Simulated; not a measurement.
**MoP (P-6m2): phonon-mediated transition temperature**

Wanted: λ, ω_log and Tc of MoP (P-6m2). The cell shown first is the database's, unrelaxed.

Main program and level: unnamed code; DFT PBE, scalar-relativistic, plane waves, PAW; PAW set soft_1, in the first sound run; inputs show where later runs differ.

## Step 1: Starting point

Symmetry: P-6m2, No. 187, hexagonal system. Conventional cell: a = 3.223 Å, b = 3.223 Å, c = 3.191 Å, α = 90.00°, β = 90.00°, γ = 120.00°. Mo has 6 P at 2.45 Å nearest. Nearest to P lie 6 Mo at 2.45 Å. Farther neighbours are not listed.

Coordinates:

```cif
data_structure
_symmetry_space_group_name_H-M 'P-6m2'
_symmetry_Int_Tables_number 187
_cell_length_a 3.2230
_cell_length_b 3.2230
_cell_length_c 3.1910
_cell_angle_alpha 90.000
_cell_angle_beta 90.000
_cell_angle_gamma 120.000
_cell_volume 28.71
loop_
_atom_site_label
_atom_site_type_symbol
_atom_site_symmetry_multiplicity
_atom_site_Wyckoff_symbol
_atom_site_fract_x
_atom_site_fract_y
_atom_site_fract_z
_atom_site_occupancy
Mo1 Mo 1 a 0.00000 0.00000 0.00000 1
P1 P 1 d 0.33333 0.66667 0.50000 1
```

## Step 2: Resistivity: the database cell, unrelaxed

The run that gives the couplings also evaluates McMillan's and Allen and Dynes's formulas and, where asked, the Eliashberg equations, over a range of μ*.

Input file input.yaml:

```yaml
crystal:
  lattice:
    - [3.223, 0.0, 0.0]
    - [-1.6115, 2.7911998764, 0.0]
    - [0.0, 0.0, 3.191]
  atoms:
    - { symbol: Mo, position: [0.0, 0.0, 0.0] }
    - { symbol: P, position: [0.3333333333, 0.6666666667, 0.5] }
kpoints:
  mp_grid: { grid: [12, 12, 12] }
hamiltonian:
  xc: pbe
  pseudopotentials: { kind: paw, paw: { folder: soft_1 } }
scf:
  occupations: { method: methfessel_paxton, width: 0.2 }
output:
  eigenvalues: true
phonons:
  method: dfpt
  qmesh: [6, 6, 4]
  temperatures: { t_max: 1000, t_step: 50 }
  qpath:
    path:
      - [[0.0, 0.0, 0.0], [0.5, 0.0, 0.0], [0.33333333, 0.33333333, 0.0], [0.0, 0.0, 0.0], [0.0, 0.0, 0.5], [0.5, 0.0, 0.5], [0.33333333, 0.33333333, 0.5], [0.0, 0.0, 0.5]]
      - [[0.5, 0.0, 0.5], [0.5, 0.0, 0.0]]
    npoints: 6
  electrical_resistivity:
    mesh: [24, 24, 16]
    temperatures: [20.0, 50.0, 80.0, 100.0, 150.0, 200.0, 273.0, 300.0, 400.0, 500.0, 600.0, 800.0]
  superconductivity: { mesh: [24, 24, 16], eliashberg_equations: false }
```

Started as:

```
$ dft run input.yaml --threads 16 --pin off --max-ram 92160MiB --backend cuda --events-out ev --progress --plain --runs-dir out --max-vram 78GiB
```

Numbers of over 12 decimals in the logs are rounded to 6 here.

Output:

```text
Engine: dft, aarch64-unknown-linux-gnu
Pseudopotentials: kind: paw
Pseudopotential: Mo, paw, valence charge 14, recommended cutoff 420 eV (normal), soft_1/Mo.paw
Pseudopotential: P, paw, valence charge 5, recommended cutoff 420 eV (normal), soft_1/P.paw
Functional definition: PBE
  parameter kappa = 0.804
  parameter beta = 0.066725
  exchange = pbe_x(kappa = kappa, mu = beta*pi^2/3)
  correlation = pbe_c(beta = beta)
[...]
Crystal: 2 atoms, lattice volume = 28.706 Å³
Basis set: ecut = 420 eV, 551 PW (Γ), exchange–correlation on 48×48×48 points (8 copies of the dense FFT grid, shifted against one another)
Bands: 14, of which v1, the nominal top of the filled ones, is band 10 counted from 1 (9 counted from 0)
Symmetry: 12 space group operations
k-points: 133 of 1728 (time reversal used)
Non-local potential: Mo, projectors of the file, l = 0: 3, l = 1: 2, l = 2: 2, l = 3: 1
Non-local potential: P, projectors of the file, l = 0: 2, l = 1: 2, l = 2: 1
PAW form: soft (Blöchl's): semilocal exchange-correlation on the pseudo side does not see the compensation charge
PAW one-centre angular grid: Mo, 590 points (default); XC on 64 Gauss nodes
PAW one-centre angular grid: P, 110 points (default); XC on 64 Gauss nodes
Initial density: superposition of atomic densities (chi_scale 0.1, normalization cell, long waves kept (reshape's long-wave potential 0.00 eV rms))
Initial wavefunctions: pseudopotential atomic-orbital guess
[...]
Functional: x = pbe(κ = 0.804, μ = 0.219515), c = pbe(β = 0.066725)
SCF iter   1: F=—  HF=-5714.055937 eV  |F-HF|=—  |Δ(HF+E_count)|=         —  Δρ=9.54e-2  dr2=3.80e0  ethr=3.10e-3  ⟨swp⟩=5.1  Hψ=11106  notcnv=0
preconditioner: auto → none  [metal: Δε(μ)=0.078 eV  Ē_g=9.260 eV  σ=0.200 eV  W_gap=0.32  n_scr=8 (ndim 8)  ℏωp=23.0 eV  f_vac=0.000  D(μ)=1.02/eV (n_scr^D=8)  sad-step TF]
SCF iter   2: F=—  HF=-5713.521812 eV  |F-HF|=—  |Δ(HF+E_count)|=   5.34e-1  S|Δr|=    0.00e0  Δρ=6.46e-2  dr2=1.78e0  ethr=3.10e-3  ⟨swp⟩=2.1  Hψ=3569  notcnv=0
[...]
SCF iter   9: F=-5713.095437 eV  HF=-5713.095437 eV  |F-HF|=0.00e0  |Δ(HF+E_count)|=  5.91e-11  S|Δr|=    0.00e0  Δρ=6.63e-8  dr2=8.78e-13  ethr=1.00e-12  ⟨swp⟩=6.0  Hψ=8573  notcnv=0
SCF 1 converged in 9 iterations: F = -5713.095437 eV  dr2 = 8.78e-13
  greatest PAW one-centre occupation: 0.999 electrons in one spin orbital (limit 2), on the Mo atom at site 0 (counted from 0), in its partial waves of l = 0
phonons: the bands overlap, so this run is a metal and interpolates without the dipole-dipole term. If the crystal is really an insulator or semiconductor, its LO-TO splitting is missing
[...]
NSCF: frozen V_eff on 133 k-points, pencils in batches of 32, up to order 56
[...]
NSCF: frozen V_eff on 133 k-points
[...]
DFPT response loops at q = (0, 0, 0) (fractional): preconditioner auto → Kerker (q_TF=auto, 2.547 Å⁻¹) (partly filled bands, converged f_vac=0.000); β = 1.00, the filter's whole step (`scf.mixing.beta` (0.50) is not read by the response loops under this deck's `scf.mixing.preconditioner`; to damp them name `kerker` or `kerker_dos`, under which they read `scf.mixing.beta`, and type it under 1.00, their step now; both keys bind the ground state too); Anderson in place of MSR1; while a model of the screening serves, it and β = 1 on shorter waves in the place of filter and β
[...]
NSCF: frozen V_eff on 133 k-points
[...]
DFPT response loops at q = (0, 0, 0.25) (fractional): mixed as the last ones told, above
[...]
DFPT response loops at q = (0, 0, -0.5) (fractional): mixed as the last ones told, above
[...]
DFPT response loops at q = (0, 0.166667, 0) (fractional): mixed as the last ones told, above
[...]
DFPT response loops at q = (0, 0.166667, 0.25) (fractional): mixed as the last ones told, above
[...]
DFPT response loops at q = (0, 0.166667, -0.5) (fractional): mixed as the last ones told, above
[...]
DFPT response loops at q = (0, 0.333333, 0) (fractional): mixed as the last ones told, above
[...]
DFPT response loops at q = (0, 0.333333, 0.25) (fractional): mixed as the last ones told, above
[...]
DFPT response loops at q = (0, 0.333333, -0.5) (fractional): mixed as the last ones told, above
[...]
SCF 2 converged in 9 iterations: F = -5713.095437 eV  dr2 = 8.27e-13
[...]
SCF converged after 9 iterations
[...]
Hall coefficient in a weak field at 50 K (a third of the trace): -1.153e-10 m³/C (as a tensor it moves by 31.8 % between the two finest meshes); by each state's relaxation time: -1.431e-10 m³/C; by a constant relaxation time: -4.098e-11 m³/C
  mean free path at 80 K (of a tensor a third of its trace): 182 nm by what each carries, 146 by the Fermi surface alone
  Hall coefficient in a weak field at 80 K (a third of the trace): -1.767e-10 m³/C (as a tensor it moves by 14.0 % between the two finest meshes); by each state's relaxation time: -1.802e-10 m³/C; by a constant relaxation time: -4.119e-11 m³/C
  mean free path at 100 K (of a tensor a third of its trace): 93.4 nm by what each carries, 77.4 by the Fermi surface alone
  Hall coefficient in a weak field at 100 K (a third of the trace): -1.554e-10 m³/C (as a tensor it moves by 9.4 % between the two finest meshes); by each state's relaxation time: -1.496e-10 m³/C; by a constant relaxation time: -4.123e-11 m³/C
  mean free path at 150 K (of a tensor a third of its trace): 34.7 nm by what each carries, 31.1 by the Fermi surface alone
  Hall coefficient in a weak field at 150 K (a third of the trace): -9.763e-11 m³/C (as a tensor it moves by 5.7 % between the two finest meshes); by each state's relaxation time: -8.779e-11 m³/C; by a constant relaxation time: -4.126e-11 m³/C
  mean free path at 200 K (of a tensor a third of its trace): 20.1 nm by what each carries, 18.8 by the Fermi surface alone
  Hall coefficient in a weak field at 200 K (a third of the trace): -7.179e-11 m³/C (as a tensor it moves by 4.9 % between the two finest meshes); by each state's relaxation time: -6.231e-11 m³/C; by a constant relaxation time: -4.134e-11 m³/C
  mean free path at 273 K (of a tensor a third of its trace): 12.5 nm by what each carries, 12.0 by the Fermi surface alone
  Hall coefficient in a weak field at 273 K (a third of the trace): -5.810e-11 m³/C (as a tensor it moves by 4.6 % between the two finest meshes); by each state's relaxation time: -4.902e-11 m³/C; by a constant relaxation time: -4.151e-11 m³/C
  mean free path at 300 K (of a tensor a third of its trace): 11.0 nm by what each carries, 10.6 by the Fermi surface alone
  Hall coefficient in a weak field at 300 K (a third of the trace): -5.583e-11 m³/C (as a tensor it moves by 4.5 % between the two finest meshes); by each state's relaxation time: -4.683e-11 m³/C; by a constant relaxation time: -4.159e-11 m³/C
  mean free path at 400 K (of a tensor a third of its trace): 7.71 nm by what each carries, 7.46 by the Fermi surface alone
  Hall coefficient in a weak field at 400 K (a third of the trace): -5.218e-11 m³/C (as a tensor it moves by 4.2 % between the two finest meshes); by each state's relaxation time: -4.331e-11 m³/C; by a constant relaxation time: -4.190e-11 m³/C
  mean free path at 500 K (of a tensor a third of its trace): 5.99 nm by what each carries, 5.80 by the Fermi surface alone
  Hall coefficient in a weak field at 500 K (a third of the trace): -5.173e-11 m³/C (as a tensor it moves by 3.9 % between the two finest meshes); by each state's relaxation time: -4.283e-11 m³/C; by a constant relaxation time: -4.227e-11 m³/C
  mean free path at 600 K (of a tensor a third of its trace): 4.92 nm by what each carries, 4.75 by the Fermi surface alone
  Hall coefficient in a weak field at 600 K (a third of the trace): -5.256e-11 m³/C (as a tensor it moves by 3.5 % between the two finest meshes); by each state's relaxation time: -4.357e-11 m³/C; by a constant relaxation time: -4.270e-11 m³/C
  mean free path at 800 K (of a tensor a third of its trace): 3.64 nm by what each carries, 3.51 by the Fermi surface alone
  Hall coefficient in a weak field at 800 K (a third of the trace): -5.597e-11 m³/C (as a tensor it moves by 2.8 % between the two finest meshes); by each state's relaxation time: -4.670e-11 m³/C; by a constant relaxation time: -4.381e-11 m³/C
  the resistivity times a path that all electrons share, by the Fermi surface of the deck's mesh alone (a third of the trace): 1.146e-15 Ω·m²
  not converged in the mesh (λ; λ_tr; the resistivity at 20 K by 16.92 %; the resistivity at 50 K by 16.79 %; the resistivity at 80 K by 27.10 %; the resistivity at 100 K by 28.66 %; the resistivity at 150 K by 28.26 %; the resistivity at 200 K by 27.22 %; the resistivity at 273 K by 26.29 %; the resistivity at 300 K by 26.06 %; the resistivity at 400 K by 25.49 %; the resistivity at 500 K by 25.03 %; the resistivity [...]
  vibrations of 144 cells: unjudged by the run; compare a larger repeat
  the changes of the potential over all sites missed a rigid shift's by 0.00 % (the site terms' by 0.04 %)
  at the force constants' own smearing the fine mesh and the k-points of their solves give squared frequencies that differ by 7.0 % of the larger at the most, at (0.3333, 0.3333, -0.5)
--- Superconductivity: potentials and phonons of a 6×6×4 supercell ---
  pairing by harmonic phonons, in the closed forms alone; spin fluctuations are left out, and so is spin–orbit coupling
           mesh         λ    ħω_log (meV)  μ* declared at (meV)
       24×24×16    0.2643          28.328               33.331
        12×12×8    0.2532          28.124               32.956
          6×6×4    0.2031          29.213               34.168
  λ by the species' shares of the modes' patterns: Mo 0.1644, P 0.0998
  transition temperature on the deck's mesh (K), isotropic and anisotropic, restricted to the Fermi surface (FSR) and over the full bandwidth (FBW), and the last with the density of states resolved in a narrower window:
        μ*   McMillan   Allen–Dynes      iso. FSR      iso. FBW    aniso. FSR    aniso. FBW  narrow window
      0.08      0.126         0.127             -             -             -             -              -
      0.10      0.038         0.038             -             -             -             -              -
      0.12      0.007         0.007             -             -             -             -              -
      0.13      0.002         0.002             -             -             -             -              -
      0.14      0.001         0.001             -             -             -             -              -
      0.16      0.000         0.000             -             -             -             -              -
      0.20      0.000         0.000             -             -             -             -              -
  not judged without the Eliashberg equations: between neighbouring meshes, the two finest first, λ moves by 4.17 % and 19.80 %
  vibrations of 144 cells: unjudged by the run; compare a larger repeat
  the changes of the potential over all sites missed a rigid shift's by 0.00 % (the site terms' by 0.04 %)
  at the force constants' own smearing the fine mesh and the k-points of their solves give squared frequencies that differ by 7.0 % of the larger at the most, at (0.3333, 0.3333, -0.5)
```

The job ended after 75 s (1 × NVIDIA GB200 with 16 threads of Arm Neoverse V2, shared host; peak memory 8.1 GiB; 8.2 min of CPU time).

This step gave:

```
volume per atom                                                                : 14.35 Å³/atom
metallic on mesh                                                               : yes
gap on the k-mesh                                                              : 0 eV
zero-point energy                                                              : 0.1066 eV/cell
share of imaginary modes in the plain interpolation between solved wavevectors : 0
highest frequency, solved or plainly interpolated                              : 444.9 cm⁻¹
Debye temperature (second moment)                                              : 565 K
resistivity at 300 K                                                           : 10.83 μΩ cm, mean of the axes
coupling constant λ                                                            : 0.2643
density of states at the Fermi level                                           : 0.3897 states/eV a spin and cell
log mean phonon energy ħω_log                                                  : 28.33 meV
transport coupling constant λ_tr                                               : 0.3036, 0.3036, 0.3238 (xx, yy, zz)
Drude plasma energy                                                            : 5.147, 5.147, 6.011 eV (xx, yy, zz)
resistivity times mean free path                                               : 12.64, 12.64, 9.101 × 10⁻¹⁶ Ω m² (xx, yy, zz)
second-moment phonon energy ħω₂                                                : 33.33 meV
coupling λ by branch                                                           : 0.089, 0.0551, 0.0361, 0.0259, 0.0211, 0.0371 (branches by rank of frequency)
```

An empty cell: under 1 mK by a formula, or no transition down to the floor of the Eliashberg search. Transition temperatures:

| μ* | McMillan Tc (K) | Allen–Dynes Tc (K) |
| --- | --- | --- |
| 0.08 | 0.126 | 0.127 |
| 0.1 | 0.0377 | 0.038 |
| 0.12 | 0.00717 | 0.00722 |
| 0.13 | 0.00242 | 0.00243 |
| 0.14 | - | - |
| 0.16 | - | - |
| 0.2 | - | - |

## Step 3: Coupling and resistivity: PseudoDojo files

Another set of potentials is tried, at its own relaxed cell, which can differ from that of the runs before.

This step: DFT PBE, scalar-relativistic, plane waves, PseudoDojo norm-conserving pseudopotentials.

input.yaml: that of step 2 with these lines changed.

```diff
@@ -2,5 +2,5 @@
   lattice:
-    - [3.223, 0.0, 0.0]
-    - [-1.6115, 2.7911998764, 0.0]
-    - [0.0, 0.0, 3.191]
+    - [3.2422941369, 0.0, 0.0]
+    - [-1.6211470685, 2.8079090891, 0.0]
+    - [0.0, 0.0, 3.1950418464]
   atoms:
@@ -12,3 +12,3 @@
   xc: pbe
-  pseudopotentials: { kind: paw, paw: { folder: soft_1 } }
+  pseudopotentials: { kind: nc, accuracy: standard }
 scf:
```

Output:

```text
[...]
Crystal: 2 atoms, lattice volume = 29.088 Å³
Basis set: ecut = 1088.45545 eV, 2411 PW (Γ), exchange–correlation on 72×72×72 points (8 copies of the dense FFT grid, shifted against one another)
Bands: 14, of which v1, the nominal top of the filled ones, is band 10 counted from 1 (9 counted from 0)
Symmetry: 12 space group operations
k-points: 133 of 1728 (time reversal used)
[...]
SCF iter   1: F=—  HF=-2103.120616 eV  |F-HF|=—  |Δ(HF+E_count)|=         —  Δρ=9.64e-2  dr2=3.80e0  ethr=3.10e-3  ⟨swp⟩=6.0  Hψ=11978  notcnv=0
[...]
SCF iter   2: F=—  HF=-2102.229842 eV  |F-HF|=—  |Δ(HF+E_count)|=   8.91e-1  S|Δr|=    0.00e0  Δρ=3.45e-2  dr2=3.11e-1  ethr=3.10e-3  ⟨swp⟩=3.6  Hψ=5183  notcnv=0
[...]
SCF iter   9: F=-2102.172738 eV  HF=-2102.172738 eV  |F-HF|=4.55e-13  |Δ(HF+E_count)|=  3.37e-11  S|Δr|=    0.00e0  Δρ=1.11e-7  dr2=8.24e-13  ethr=1.00e-12  ⟨swp⟩=10.7  Hψ=15756  notcnv=0
SCF 1 converged in 9 iterations: F = -2102.172738 eV  dr2 = 8.24e-13
[...]
NSCF: frozen V_eff on 133 k-points, pencils in batches of 32, up to order 56
[...]
NSCF: frozen V_eff on 133 k-points
[...]
SCF 2 converged in 9 iterations: F = -2102.172738 eV  dr2 = 8.33e-13
[...]
SCF converged after 9 iterations
[...]
vibrations of 144 cells: unjudged by the run; compare a larger repeat
[...]
--- Superconductivity: potentials and phonons of a 6×6×4 supercell ---
[...]
mesh         λ    ħω_log (meV)  μ* declared at (meV)
       24×24×16    0.2657          27.849               32.761
        12×12×8    0.2549          27.662               32.407
          6×6×4    0.2034          28.522               33.326
  λ by the species' shares of the modes' patterns: Mo 0.1651, P 0.1006
[...]
0.08      0.131         0.132             -             -             -             -              -
      0.10      0.040         0.040             -             -             -             -              -
      0.12      0.008         0.008             -             -             -             -              -
      0.13      0.003         0.003             -             -             -             -              -
      0.14      0.001         0.001             -             -             -             -              -
      0.16      0.000         0.000             -             -             -             -              -
      0.20      0.000         0.000             -             -             -             -              -
[...]
vibrations of 144 cells: unjudged by the run; compare a larger repeat
[...]
```

Wall time 84 s (1 × NVIDIA GB200 with 16 threads); peak memory 9.4 GiB.

This step gave:

| Quantity | Value |
| --- | --- |
| volume per atom | 14.54 Å³/atom |
| zero-point energy | 0.1046 eV/cell |
| highest frequency, solved or plainly interpolated | 436.3 cm⁻¹ |
| Debye temperature (second moment) | 555 K |
| resistivity at 300 K | 11.29 μΩ cm, mean of the axes |
| coupling constant λ | 0.2657 |
| density of states at the Fermi level | 0.401 states/eV a spin and cell |
| log mean phonon energy ħω_log | 27.85 meV |
| transport coupling constant λ_tr | 0.3065, 0.3065, 0.3258 (xx, yy, zz) |
| Drude plasma energy | 5.077, 5.077, 5.918 eV (xx, yy, zz) |
| resistivity times mean free path | 12.74, 12.74, 9.136 × 10⁻¹⁶ Ω m² (xx, yy, zz) |
| second-moment phonon energy ħω₂ | 32.76 meV |
| coupling λ by branch | 0.0893, 0.0556, 0.0356, 0.0263, 0.0215, 0.0375 (branches by rank of frequency) |

An empty cell: under 1 mK by a formula, or no transition down to the floor of the Eliashberg search. Transition temperatures:

| μ* | McMillan Tc (K) | Allen–Dynes Tc (K) |
| --- | --- | --- |
| 0.08 | 0.131 | 0.132 |
| 0.1 | 0.0398 | 0.0401 |
| 0.12 | 0.00779 | 0.00785 |
| 0.13 | 0.00269 | 0.00271 |
| 0.14 | - | - |
| 0.16 | - | - |
| 0.2 | - | - |

(Continued in part 2 of 2.)

[Logs are printed without paths, hosts, clocks, repeated set-up lines and the standing remarks that a program may print on its own settings, such as how far it seeks lower states.]

[Hosts, paths, dates, database ids (printed as entryN), source tags and the programs' standing remarks are cut or masked in the printed files.]
